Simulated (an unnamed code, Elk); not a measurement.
## Second-order optical response of TeWSe (model structure)

Wanted: χ(2) of TeWSe (model structure) below and across the gap. The structure is a model built here, which may or may not match a known phase. The cell is first relaxed with the unnamed code.

Main program and level: Elk 11.2.3 (patched build); DFT, PBE, all-electron APW+lo, Dirac cores, scalar-relativistic bands, independent-particle optical response without local fields.

**1. The structure**

The cell holds 3 atoms: 1 W, 1 Te and 1 Se. Its edges and angles: a = 3.429 Å, b = 3.429 Å, c = 30.708 Å, α = 90.0°, β = 90.0°, γ = 120.0°. The Te of the upper face replaced by Se in a single layer of Te2W. Vacuum lies along c. The height across the vacuum is the one that the program set for its solve, not the one typed.

**2. Relaxation**

The structure was built or cut out here, so it is relaxed before any spectrum is computed.

This step: DFT, PBE, plane-wave PAW, default files, scalar-relativistic, relaxation (unnamed code).

input.yaml reads:

```yaml
crystal:
  lattice:
    - [3.4289019093, 2.9e-09, 0.0]
    - [-1.7144509572, 2.9695161591, 0.0]
    - [0.0, 0.0, 19.58657358]
  atoms:
    - { symbol: W, position: [0.6666666667, 0.3333333333, 0.5] }
    - { symbol: Te, position: [0.0, 0.0, 0.41182941] }
    - { symbol: Se, position: [0.0, 0.0, 0.58817059] }
  periodic: [true, true, false]
kpoints:
  mp_grid: { grid: [8, 8, 1] }
scf:
  occupations: { method: fermi_dirac, width: 0.05 }
hamiltonian:
  xc: pbe
output:
  forces: true
  stress: true
relax:
  f_tol: 0.02
  max_steps: 50
  cell: {}
```

On the command line:

```sh
$ dft run input.yaml --threads 4 --pin off --max-ram 8192MiB --backend cpu --events-out ev --progress --plain --runs-dir out
```

Numbers of over 12 decimals in the logs are rounded to 6 here.

Log:

```text
[...]
cell:  # Å, volume = 314.2128 Å³
    - [3.437336, 2.929431228541292e-9, 0]
    - [-1.718668, 2.976820, 0]
    - [0, 0, 30.707839]
  atoms:
    - { symbol: W, position: [0.666667, 0.333333, 0.321620] }
    - { symbol: Te, position: [1.2335811382928865e-17, 2.055968564898535e-18, 0.260640] }
    - { symbol: Se, position: [1.2335811382928865e-17, 2.0559685648985344e-18, 0.374495] }
[key lines of the parts left out:]
SCF converged after 8 iterations
Free energy (F): -22834.706123 eV
Fermi energy:    -4.243200 eV
P = ½ c Tr σ = -0.0026 N/m
```

Run time: 12 s. Hardware: 4 threads of Arm Neoverse V2, shared host; peak memory 0.61 GiB.

With the open boundary the program solves in a cell lengthened to 30.7 Å along the normal; volumes below are of that cell.

Relaxation path:

| step | energy less that of the first step (eV) | largest force component (eV/Å) | volume (Å³) |
| --- | --- | --- | --- |
| 1 | 0.0000 | 3.3019 | 312.67 |
| 2 | 0.1135 | 3.4396 | 314.77 |
| 3 | -0.1990 | 0.5620 | 315.23 |
| 4 | -0.2113 | 0.1511 | 315.93 |
| 5 | -0.2124 | 0.0513 | 313.76 |
| 6 | -0.2125 | 0.0003 | 314.21 |
| 7* | -0.2125 | 0.0004 | 314.21 |

Relaxation steps marked * repeat the geometry before them on a plane-wave basis chosen anew for their cell, so energy and pressure can jump there. Relaxation step 2 was tried and not accepted.

Forces are held to the 6 operations that the run works with; a distortion that breaks them can't arise in this run.

| cell as run | before | after | change |
| --- | --- | --- | --- |
| a (Å) | 3.429 | 3.437 | +0.2 % |
| b (Å) | 3.429 | 3.437 | +0.2 % |

The atoms that moved most (Å, along periodic axes as changes of fractional coordinates times the final cell, across vacuum about the mean position):

| atom | dx | dy | dz | length |
| --- | --- | --- | --- | --- |
| W1 | 0.000 | 0.000 | 0.083 | 0.083 |
| Te2 | 0.000 | 0.000 | -0.063 | 0.063 |
| Se3 | 0.000 | 0.000 | -0.020 | 0.020 |

Final coordinates:

```xyz
3
Lattice="3.4373 0.0000 0.0000 -1.7187 2.9768 0.0000 0.0000 0.0000 30.7078" Properties=species:S:1:pos:R:3
W     1.7187    0.9923    9.8762
Te    0.0000    0.0000    8.0037
Se    0.0000    0.0000   11.4999
```

The relaxation ends with a largest force component of 3.8e-4 eV/Å.

**3. Ground state**

The self-consistent density comes first; it also tells whether there is a gap, which decides the occupations and the need for a Drude term.

This step: DFT, PBE, all-electron APW+lo, Dirac cores, scalar-relativistic bands, ground state (Elk 11.2.3 (patched build)).

The cell differs from the one that the last finished run ended in (c 30.708 → 19.587 Å).

elk.in reads:

```
tasks
  0
  120

xctype
  20

nempty
  30

lorbcnd
  .true.

rgkmax
  7.0

swidth
  0.0018375

maxscl
  100

epsengy
  1e-05

sppath
  './'

avec
  6.495623964816 0.000000005468 0.000000000000
  -3.247811987143 5.625375364227 0.000000000000
  0.000000000000 0.000000000000 37.013259786031

atoms
  3
  'W.in'
  1
  0.666666666667 0.333333333333 0.506353324800   0.000 0.000 0.000
  'Te.in'
  1
  0.000000000000 0.000000000000 0.410749162100   0.000 0.000 0.000
  'Se.in'
  1
  0.000000000000 0.000000000000 0.589250837900   0.000 0.000 0.000

ngridk
  19 19 1
```

On the command line:

```sh
$ OMP_NUM_THREADS=4 elk
```

Log:

```text
┌─────────────────────────┐
│ Elk code version 11.2.3 │
└─────────────────────────┘

All units are atomic (Hartree, Bohr, etc.)

┌─────────────────────────────────────────────────┐
│ Ground-state run starting from atomic densities │
└─────────────────────────────────────────────────┘

Lattice vectors :
   6.495623965      0.5468000000E-08   0.000000000
  -3.247811987       5.625375364       0.000000000
   0.000000000       0.000000000       37.01325979

Reciprocal lattice vectors :
  0.9672951110      0.5584680938      -0.000000000
[...]
species : 2 (Te)
   atom 1                    :    49.98764820     (  0.5014081935E-03)
  species : 3 (Se)
   atom 1                    :    31.97475469     (  0.1984887105E-03)
 total in muffin-tins        :    153.9989142
 total calculated charge     :    159.9975278
 total charge                :    160.0000000
 error                       :   0.2472155640E-02

┌──────────────────────────────┐
│ Self-consistent loop stopped │
└──────────────────────────────┘

Warning : core states of species 2 leak from the muffin-tin :   0.5014081935E-03

Warning : core states of species 3 leak from the muffin-tin :   0.1984887105E-03

Wrote STATE.OUT
[key lines of the parts left out:]
total energy                :     -25393.295359922
```

Read-outs, printed or worked out from the files:

- total energy: -25393 Ha
- Fermi energy: 0.05812 eV
- DOS at the Fermi level: 1.51e-6 states/eV/cell
- gap on the k-mesh: 1.423 eV
- direct gap on the mesh: 1.423 eV

There is a gap, 1.42 eV on this mesh (points off the mesh can give less).

**4. Independent particles**

With the density converged, the vertical transitions are summed over the zone.

This step: DFT, PBE, all-electron APW+lo, Dirac cores, scalar-relativistic bands, independent-particle optical response without local fields (Elk 11.2.3 (patched build)).

Changes to elk.in since step 3:

```diff
@@ -1,4 +1,7 @@
 tasks
-  0
-  120
+  121
+
+optcomp
+  1 1
+  3 3
 
@@ -17,9 +20,7 @@
 swidth
-  0.0018375
+  0.0055124
 
-maxscl
-  100
-
-epsengy
-  1e-05
+wplot
+  400 100 0
+  0.0 0.55124
```

On the command line:

```sh
$ OMP_NUM_THREADS=4 elk
```

Log:

```text
┌─────────────────────────────────┐
│ Elk code version 11.2.3 started │
└─────────────────────────────────┘

Info(readinput): the functional depends on the density's gradient
 muffin-tin radial points multiplied by    2.00000
 (not where nrmtscf is given)

┌────────────────────┐
│ Current task : 121 │
└────────────────────┘
Info(checkmt): changed muffin-tin radius of species 1 (W) from   2.8000 to   2.5443
Info(checkmt): changed muffin-tin radius of species 2 (Te) from   2.6000 to   2.5619
Info(checkmt): changed muffin-tin radius of species 3 (Se) from   2.4000 to   2.2133

Info(findsymcrys): atomic basis shift (lattice) :
  0.3333333333      0.6666666667      0.4936466752
See GEOMETRY.OUT for new atomic positions

Info(dielectric):
 dielectric tensor written to EPSILON_ij.OUT
 optical conductivity written to SIGMA_ij.OUT
 for components
  i = 1, j = 1
  i = 3, j = 3

┌──────────────────┐
│ Elk code stopped │
└──────────────────┘
```

Read-outs, printed or worked out from the files:

* static polarisability along x: 8.920 Å
* strongest absorbance peak: 3.528 eV
* peak absorbance: 19.36 %

Values under the direct gap are tails of Lorentzian lines. The absorbance of the free sheet, E ∥ x by photon energy; read off at these points:

photon energy (eV), absorbance of the free sheet, E ∥ x (%) and a bar:
```
     0.00        0.0 
     0.50        0.1 
     1.00        0.4 #
     1.50        3.5 ######
     2.00        9.0 ##############
     2.50       11.7 ##################
     3.00       17.3 ###########################
     3.50       19.2 ##############################
     4.00       17.4 ###########################
     4.50       17.7 ############################
     4.65       17.8 ############################
     5.00       15.8 #########################
     5.50       15.7 #########################
     5.66       17.0 ###########################
     6.00       16.4 ##########################
     6.50       10.1 ################
     7.00       10.9 #################
     7.50        9.4 ###############
     8.00       11.1 #################
     8.50       11.6 ##################
     8.93       13.5 #####################
     9.00       13.3 #####################
     9.50       13.2 #####################
    10.00       12.1 ###################
    10.50       11.9 ###################
    11.00        9.5 ###############
    11.50        9.5 ###############
    12.00        7.9 ############
    12.50        7.3 ###########
    13.00        7.5 ############
    13.50        6.4 ##########
    14.00        5.7 #########
    14.50        5.7 #########
```

**5. Second-harmonic generation**

χ(2) couples two photons to one and vanishes in a crystal with a centre of inversion.

This step: DFT, PBE, all-electron APW+lo, Dirac cores, scalar-relativistic bands, independent-particle second-harmonic generation (Elk 11.2.3 (patched build)).

Changes to elk.in since step 4:

```diff
@@ -1,7 +1,8 @@
 tasks
-  121
+  125
 
 optcomp
-  1 1
-  3 3
+  1 1 2
+  1 1 3
+  3 1 1
 
@@ -20,7 +21,7 @@
 swidth
-  0.0055124
+  0.0018375
 
 wplot
-  400 100 0
-  0.0 0.55124
+  240 100 0
+  0.0 0.2205
```

On the command line:

```sh
$ OMP_NUM_THREADS=4 elk
```

Log:

```text
┌─────────────────────────────────┐
│ Elk code version 11.2.3 started │
└─────────────────────────────────┘

Info(readinput): the functional depends on the density's gradient
 muffin-tin radial points multiplied by    2.00000
 (not where nrmtscf is given)

Info(elk): several copies of Elk may be running in this path
(this could be intentional, or result from a previous crash,
 or arise from an incorrect MPI compilation)

┌────────────────────┐
│ Current task : 125 │
└────────────────────┘
Info(checkmt): changed muffin-tin radius of species 1 (W) from   2.8000 to   2.5443
[...]
0.3333333333      0.6666666667      0.4936466752
See GEOMETRY.OUT for new atomic positions

Info(nonlinopt):
 Following the convention in Phys. Rev. B 48, 11705 (1993) and
 Phys. Rev. B 53, 10751 (1996), the second-order response
 functions χ_II(-2ω;ω,ω), η_II(-2ω;ω,ω) and i/2ω σ_II(-2ω;ω,ω)
 were written to the files CHI_II_2WWW_abc.OUT,
 ETA_II_2WWW_abc.OUT and SIGMA_II_2WWW_abc.OUT, respectively

 The total second-order response function χ(-2ω;ω,ω) was
 written to the file CHI_2WWW_abc.OUT

 This was done for Cartesian components :
  a = 1, b = 1, c = 2
  a = 1, b = 1, c = 3
  a = 3, b = 1, c = 1

┌──────────────────┐
│ Elk code stopped │
└──────────────────┘
```

Numbers from this step:

```
largest chi(2) component at low energy : 69.38 nm pm/V
largest chi(2) at a resonance          : 974.3 nm pm/V
```

|χ(2)(−2ω;ω,ω)| against pump photon energy; values in nm pm/V:

| pump photon energy (eV) | xxy | xxz | zxx |
| --- | --- | --- | --- |
| 0.2 | 75.2 | 5.48 | 10.9 |
| 0.4 | 100 | 2.59 | 14.8 |
| 0.6 | 199 | 25.1 | 32.0 |
| 0.8 | 220 | 112 | 80.2 |
| 1.0 | 95.5 | 171 | 126 |
| 1.2 | 413 | 175 | 280 |
| 1.4 | 153 | 103 | 422 |
| 1.6 | 563 | 206 | 124 |
| 1.8 | 429 | 247 | 120 |
| 2.0 | 508 | 191 | 133 |
| 2.2 | 880 | 240 | 495 |
| 2.4 | 637 | 337 | 53.6 |
| 2.6 | 411 | 221 | 333 |
| 2.8 | 184 | 245 | 249 |
| 3.0 | 326 | 71.7 | 280 |
| 3.2 | 461 | 93.1 | 143 |
| 3.4 | 253 | 168 | 156 |
| 3.6 | 230 | 57.9 | 172 |
| 3.8 | 68.5 | 171 | 108 |
| 4.0 | 119 | 87.7 | 72.9 |
| 4.2 | 165 | 78.1 | 28.7 |
| 4.4 | 128 | 50.5 | 295 |
| 4.6 | 75.0 | 5.09 | 207 |
| 4.8 | 87.2 | 128 | 165 |
| 5.0 | 35.4 | 119 | 236 |
| 5.2 | 62.1 | 107 | 62.2 |
| 5.4 | 34.6 | 56.3 | 56.8 |
| 5.6 | 59.2 | 94.6 | 54.2 |
| 5.8 | 43.5 | 18.5 | 50.5 |

**6. Outcome**

| Property | Result |
| --- | --- |
| static polarisability along x | 8.92 Å |
| strongest absorbance peak | 3.53 eV |
| peak absorbance | 19.4 % |
| largest chi(2) component at low energy (second-harmonic generation, xxy) | 69.4 nm pm/V |

In words: The largest component at low energy is 69.4 nm pm/V; the highest resonance of the components run reaches 974 nm pm/V on the program's fine grid, a height that hangs on mesh and broadening. Excitons and phonon-assisted transitions are missing, and so are local fields; PBE gaps are as a rule too small, which pulls the onset down and the polarisability up. Spin-orbit coupling is left out although heavy atoms are present. The sum runs over mesh points, so small or evenly spaced maxima can still be ripples of the mesh. In the base run the cell is 19.6 Å high, and the in-plane polarisability is (ε − 1) times that height over 4π; a run in another cell uses its own height. The mesh misses the corner K of the hexagonal zone, so gaps read from it can be too wide where band edges lie there. These are independent-particle sums without local fields or excitons, and a gap that is too small makes χ(2) too large. The scripts print values over the cell's volume; the tables give them times the cell height, 1.96 nm. Besides steps told in other documents, this task had 3 steps that ran out of time; those not told in a step above aren't shown.

[Machine, clock and banner lines and Python warnings are left out of the logs.]

[Logs are printed without paths, hosts, clocks, repeated set-up lines and the standing remarks that a program may print on its own settings, such as how far it seeks lower states.]

[Hosts, paths, dates, database ids (printed as entryN), source tags and the programs' standing remarks are cut or masked in the printed files.]
